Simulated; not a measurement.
# Charge state +1 of H_i (6-fold void) in MgH2 (Pbcn), part 2 of 2

Aim: the structure, spin and electronic states of H_i (6-fold void) in MgH2 (Pbcn) with charge +1. The model is a cell of 96 host atoms with 1 H put in.

Plane-wave PAW DFT, r2SCAN; relaxation and single points of a defect supercell at fixed charge in a uniform background.

So far. Step 2 (Relaxation, r2SCAN): Among the atoms that came to bonding distance: H55–H97 0.76 Å (from 1.94).

## Step 3: Single point

Level of this step: plane-wave PAW DFT, r2SCAN; single point of a charged defect supercell on the structure relaxed with r2SCAN.

This run also reports how far each state near the gap is spread.

qp1.point/input.yaml

```yaml
crystal:
  checkpoint: "../qp1.relax.run"
  host: checkpoint
total_charge: 1
basis:
  ecutwfc: 500
  xc_grid: 2
hamiltonian:
  xc: r2scan
kpoints:
  mp_grid: { grid: [1, 1, 1] }
scf:
  occupations: { method: fixed }
  max_iter: 60
output:
  forces: true
  eigenvalues: true
  charged_corrections:
    epsilon: [4.21, 4.31, 4.31]
    static_epsilon: [11.71, 11.32, 11.39]
    defect_position: [0.0, 0.43716, 0.375]
  eigenstates: { localisation: true }
  populations: true
  band_densities: [{ bands: [v1, v1] }, { bands: [c1, c1] }]
  write_density: true
  write_potential: true
  volumetric_format: npy
checkpoint:
  read: "../qp1.relax.run"
  write: "../qp1.point.run"
  compress: false
  write_wavefunctions: false
  write_every: 100000
```

Run with:

```console
$ dft run input.yaml --threads 4 --pin off --max-ram 6594MiB --backend cpu --events-out ev --progress --plain --runs-dir out
```

Numbers of over 12 decimals in the logs are rounded to 6 here.

Output:

```text
[...]
crystal.checkpoint: the structure is that of <dir>, a `relax` run, at its step 12: its result, under r2scan at a charge of 1 e; 97 atoms read, 0 with a starting moment; crystal.structure_sha256 for this input is
[...]
Crystal: 97 atoms, lattice volume = 948.572 Å³
Basis set: ecut = 500 eV, 24133 PW (Γ), exchange–correlation on 144×160×144 points (8 copies of the dense FFT grid, shifted against one another)
Bands: 289, of which v1, the nominal top of the filled ones, is band 192 counted from 1 (191 counted from 0)
Symmetry: 1 space group operations
[...]
k-points: 1
[...]
SCF iter   1: F=—  HF=-62708.853380 eV  |F-HF|=—  |Δ(HF+E_count)|=         —  Δρ=7.06e-7  dr2=4.71e-9  dr2_τ=1.11e-10  ethr=3.89e-12  ⟨swp⟩=3.0  Hψ=671  notcnv=0
[...]
SCF iter   2: F=-62708.853380 eV  HF=-62708.853380 eV  |F-HF|=1.86e-9  |Δ(HF+E_count)|=   3.03e-9  Δρ=4.42e-7  dr2=1.95e-9  dr2_τ=4.09e-11  ethr=1.23e-12  ⟨swp⟩=6.0  Hψ=996  notcnv=0
SCF 1 converged in 2 iterations: F = -62708.853380 eV  dr2 = 1.95e-9
[...]
SCF converged after 2 iterations
Free energy (F): -62708.853380 eV
[...]
Internal energy: -62708.853380 eV  (E = F + TS)
E sigma→0 (E₀):  -62708.853380 eV
Fermi energy:    1.975546 eV
[...]
--- Forces (eV/Å), atoms counted from 1 ---
  atom   1  Mg    -0.00026640    -0.00096550    -0.00277733
  atom   2  Mg     0.00229999    -0.00501082     0.00192552
  [... 3 atoms left out ...]
  atom   6  H      0.00345142     0.00287810     0.00402024
  [... 13 atoms left out ...]
  atom  20  H     -0.00259154    -0.00277416     0.00124636
  [... 7 atoms left out ...]
  atom  28  Mg     0.00025820     0.00611022    -0.00148500
  [... 7 atoms left out ...]
  atom  36  H      0.00169348    -0.00179209     0.00215809
  [... 12 atoms left out ...]
  atom  49  Mg     0.00383834    -0.00591412     0.00025979
  [... 3 atoms left out ...]
  atom  53  H     -0.00310458    -0.00020885     0.00024604
  [... 1 atom left out ...]
  atom  55  H     -0.00474153     0.00156710    -0.00223062
  [... 25 atoms left out ...]
  atom  81  H     -0.00193592    -0.00156648     0.00010367
  [... 15 atoms left out ...]
  atom  97  H     -0.00690004    -0.00350553     0.00295196
  max |Σ_I F_I| component: 2.12e-3 eV/Å
[...]
F Makov-Payne    = n/a  (the rows are of the electrons' constant alone; dft place-levels tells what screens the charge)
[...]
--- Band table (eV) ---
[...]
--- Löwdin populations: 97 sites ---
  site symbol       q [e]
     0     Mg      8.5123
     1     Mg      8.5108
  [... 3 atoms left out ...]
     5      H      1.6996
  [... 13 atoms left out ...]
    19      H      1.6998
  [... 7 atoms left out ...]
    27     Mg      8.5137
  [... 7 atoms left out ...]
    35      H      1.7059
  [... 12 atoms left out ...]
    48     Mg      8.5165
  [... 3 atoms left out ...]
    52      H      1.7027
  [... 1 atom left out ...]
    54      H      0.9910
  [... 25 atoms left out ...]
    80      H      1.7037
  [... 15 atoms left out ...]
    96      H      1.0220
  spilling = 0.005559 (of n_electrons = 384.000000)
--- Band densities, each state counted as filled ---
  window                                       electrons  max residual (eV)  cut levels
  bands: [v1, v1]                               2.000000             3.3e-9           0
  bands: [c1, c1]                               2.000000             2.3e-5           0
```

Wall time 7.6 s (4 threads of Arm Neoverse V2, shared host); peak memory 1.4 GiB; 28 s of CPU time.

States next to the filling edge at the first k-point, on the run's own zero (eigenstates.tsv). The participation number counts the atoms that a state is spread over, of 97; bands count from 0.

| spin | band | energy (eV) | occupation | participation | largest share on | share |
| --- | --- | --- | --- | --- | --- | --- |
| both | 186 | 1.557 | 2.00 | 30.3 | H91 | 0.11 |
| both | 187 | 1.573 | 2.00 | 43.0 | H24 | 0.05 |
| both | 188 | 1.611 | 2.00 | 36.1 | H80 | 0.05 |
| both | 189 | 1.625 | 2.00 | 36.0 | H83 | 0.05 |
| both | 190 | 1.726 | 2.00 | 55.6 | H19 | 0.04 |
| both | 191 | 1.976 | 2.00 | 63.5 | H58 | 0.03 |
| both | 192 | 6.247 | 0.00 | 58.6 | H55 | 0.06 |
| both | 193 | 6.468 | 0.00 | 69.2 | H55 | 0.03 |
| both | 194 | 6.511 | 0.00 | 77.5 | H68 | 0.02 |
| both | 195 | 6.750 | 0.00 | 62.1 | H55 | 0.04 |
| both | 196 | 6.862 | 0.00 | 79.1 | H44 | 0.02 |

Under r2SCAN at the zone centre alone, the highest filled state is spread over 64 of 97 atoms, and the lowest empty one, 4.27 eV above it, is spread over 59 of 97 atoms.

Löwdin populations of the atoms near the centre, and their excess over far atoms of the same element, which can also hold differences between inequivalent host sites (the log counts sites from 0):

| atom | distance from the centre (Å) | electrons | excess |
| --- | --- | --- | --- |
| H97 | 1.53 | 1.022 | -0.684 |
| H6 | 1.81 | 1.700 | -0.006 |
| H36 | 1.94 | 1.706 | 0.000 |
| H81 | 1.96 | 1.704 | -0.002 |
| H20 | 2.02 | 1.700 | -0.006 |
| H53 | 2.06 | 1.703 | -0.003 |
| Mg1 | 2.26 | 8.512 | -0.001 |
| H55 | 2.28 | 0.991 | -0.715 |

Smooth density of the highest filled band in the ac plane at fractional y = 0.437, through the centre, with atoms of Mg and H within 0.45 Å of it.

Values in units of 1e-2 Å⁻³, 13 rows by 16 columns, each cell a mean:
```
0.1 0.3 0.5 0.3 0.1 0.0 0.0 0.0 0.1 0.4 0.7 0.3 0.1 0.0 0.0 0.0
0.0 0.0 0.1 0.1 0.1 0.0 0.0 0.0 0.0 0.0 0.1 0.0 0.1 0.1 0.1 0.0
0.0 0.0 0.0 0.0 0.2 0.6 0.5 0.2 0.0 0.0 0.0 0.0 0.1 0.5 0.4 0.1
0.0 0.0 0.0 0.0 0.5 2.8 2.6 0.5 0.1 0.0 0.0 0.0 0.4 2.2 2.4 0.5
0.0 0.2 0.2 0.1 0.2 0.9 0.9 0.2 0.0 0.2 0.2 0.1 0.1 0.8 0.9 0.2
0.1 1.1 2.1 0.5 0.0 0.0 0.1 0.0 0.2 1.2 2.5 0.6 0.0 0.0 0.1 0.0
0.1 0.7 1.3 0.5 0.1 0.0 0.0 0.0 0.2 0.9 1.7 0.6 0.1 0.0 0.0 0.0
0.0 0.1 0.2 0.1 0.0 0.0 0.0 0.0 0.0 0.1 0.2 0.1 0.0 0.0 0.0 0.0
0.0 0.0 0.0 0.0 0.1 0.2 0.2 0.1 0.0 0.0 0.0 0.1 0.1 0.2 0.2 0.1
0.0 0.0 0.0 0.0 0.4 1.9 1.8 0.4 0.1 0.0 0.0 0.1 0.4 1.5 1.2 0.2
0.0 0.1 0.1 0.0 0.4 2.6 2.6 0.5 0.1 0.0 0.0 0.0 0.4 1.8 1.5 0.3
0.1 0.7 1.1 0.3 0.0 0.2 0.3 0.1 0.1 0.6 1.0 0.3 0.0 0.1 0.2 0.0
0.2 1.4 3.0 0.9 0.1 0.0 0.0 0.0 0.3 1.5 3.4 0.9 0.1 0.0 0.0 0.0
```
Columns run along a (9.0 Å), rows up along c (9.8 Å). Atoms in or near the plane, at fractional coordinates: Mg at (0.25, 0.38), H at (0.36, 0.21), H at (0.14, 0.04), Mg at (0.26, 0.88), H at (0.36, 0.71), H at (0.13, 0.54), Mg at (0.72, 0.36), H at (0.86, 0.21), H at (0.64, 0.04), Mg at (0.75, 0.87), H at (0.87, 0.71), H at (0.64, 0.54).

Smooth density of the lowest empty band in the ac plane at fractional y = 0.437, through the centre, with atoms of Mg and H within 0.45 Å of it.

Ten steps, logarithmic in the rise over the least value, from '_' (0.00 × 1e-2 Å⁻³) to '@' (1.79 × 1e-2 Å⁻³), each cell a mean:
```
++++++--__..::::__..==++****++--..==******==..::==
**++++--..__::::__..--++++++==::__::==++==::..--++
****++--....==--__..--++++++==::__..--==..__::==++
**++==::..--==--__..--++++++==::__..----____--++**
**++--..--++**++::..==++****==::..--====--__--++**
**++--..==******----**####**++::..==++++==..--****
**++::::++**##**--++##%%%%##**--..==++**++::--**##
**++::::++####++::++##%%%%%%##==..--++**++----**##
##**--::**####**----**%%%%%%##++..==****++--::++##
%%##==::**####**--::**##%%%%%%**::==****++::--**##
%%%%**--**%%####==..++##%%%%%%**::++####++::==##%%
@@%%**--**##%%##++..==**##%%##++::**####++::++%%@@
@@%%##--==######++::--++**##**--::**##**----##@@@@
@@%%**--..++****==::::++****++--..==++++..++%%@@@@
@@%%**--__--**++::..::==****++--::--------**%%@@@@
%%##++..::==**++--__::++****++--::--==----**%%@@@@
%%**==::++####**==..--++****++--__--==::..++##%%%%
##++::--**##%%##++..++**##**++--..==++++::--**####
**==..--**####**====**######**--..==++**==::==****
++--__--++****++::==##%%%%##**==..==++****--..==++
==--..::==++++==..==##%%%%%%##==..--++****==..::==
====::__::====::__==**##%%%%##++::==******++::__--
==++==--..----::__--**##%%%%##**--==**##**++::__--
++++++==__::--::__::++**######++::==**##**==::..==
```
Columns run along a (9.0 Å), rows up along c (9.8 Å). Atoms in or near the plane, at fractional coordinates: Mg at (0.25, 0.38), H at (0.36, 0.21), H at (0.14, 0.04), Mg at (0.26, 0.88), H at (0.36, 0.71), H at (0.13, 0.54), Mg at (0.72, 0.36), H at (0.86, 0.21), H at (0.64, 0.04), Mg at (0.75, 0.87), H at (0.87, 0.71), H at (0.64, 0.54).

Electrostatic potential energy in the ac plane at fractional y = 0.437, through the centre, with atoms of Mg and H within 0.45 Å of it. With pseudopotentials it is smooth inside the atoms' cores, unlike the true potential.

Values in eV, 13 rows by 16 columns, each cell a mean:
```
  7   6   2 -10 -18  -3   5   7   7   6   2  -8 -13  -1   6   7
  7   6  -2 -34 -45 -16   3   7   7   6  -2 -36 -44 -13   4   7
  7   6   3  -6 -11  -1   5   7   7   7   3  -8 -13  -1   5   7
  4   4   5   5   5 -14 -12   5   5   6   6   5   5 -12 -14   5
  1   3   5   6   6   3   2   3   2   4   6   6   6   2   1   3
  4  -2 -16   4   6   6   6   4   3  -1 -16   5   6   6   6   5
  7   3  -5   1   1   4   6   7   7   3  -7   2   3   5   6   6
  7   6  -1 -27 -35  -8   4   7   7   4 -10 -31 -20   0   5   7
  7   6  -1 -26 -34  -8   4   7   7   3 -17 -42 -30  -1   6   7
  7   6   5   2   1  -4  -1   7   6   5   1  -4  -1  -4   0   7
  3   5   6   6   6  -9  -9   4   3   5   6   6   6 -10  -5   3
  2   3   0   6   7   6   5   3   2   3   2   6   7   6   5   2
  6  -1 -21   2   5   5   6   5   5   0 -23   3   5   6   6   6
```
Columns run along a (9.0 Å; values clipped at the 3rd and 97th percentile), rows up along c (9.8 Å). Atoms in or near the plane, at fractional coordinates: Mg at (0.25, 0.38), H at (0.36, 0.21), H at (0.14, 0.04), Mg at (0.26, 0.88), H at (0.36, 0.71), H at (0.13, 0.54), Mg at (0.72, 0.36), H at (0.86, 0.21), H at (0.64, 0.04), Mg at (0.75, 0.87), H at (0.87, 0.71), H at (0.64, 0.54).

## Step 4: Results

- charge: +1
- total moment: none, the run has no spin polarisation
- energy gained in the first finished relaxation of this state as set up: 3.51 eV, from the start as set up
- largest displacement from the places given at the start: 1.53 Å
- neighbours of H97: H 0.76, Mg 2.16, H 2.21, Mg 2.33, Mg 2.36, H 2.42 Å
- highest filled state at the first k-point: spread over 64 of 97 atoms
- lowest empty state at the first k-point: 4.27 eV above it, spread over 59 of 97 atoms

In words: At charge +1 the cell relaxes by 3.51 eV from its start (a figure that depends in part on that start) in its first finished relaxation; after the last one (r2SCAN) atoms stand up to 1.53 Å from the places given at the start; at the first k-point the highest filled state is spread over 64 of 97 atoms and the lowest empty one lies 4.27 eV above it. The energy fell by 3.509 eV from the randomly displaced start; against the sites as typed, H97 ends farthest off, by 1.53 Å, once the mean shift is taken out. H97 ends 1.53 Å from where it was put, so the defect's name tells the start alone. Keep in mind: sampling at the zone centre alone can move energies of charged and open-shell states by tenths of an eV or more in cells of this size; the images are only 9.0 Å apart; r2SCAN makes the gap too small and tends to spread out bound carriers.

[Logs are printed without paths, hosts, clocks, repeated set-up lines and the standing remarks that a program may print on its own settings, such as how far it seeks lower states.]

[Hosts, paths, dates, database ids (printed as entryN), source tags and the programs' standing remarks are cut or masked in the printed files.]

[A defect's name tells the site on which it was built; relaxed atoms can leave that site.]

[For some hosts the program warned that the k-mesh of the response run may be too coarse for force constants and the static dielectric constant; such warnings are not shown here.]
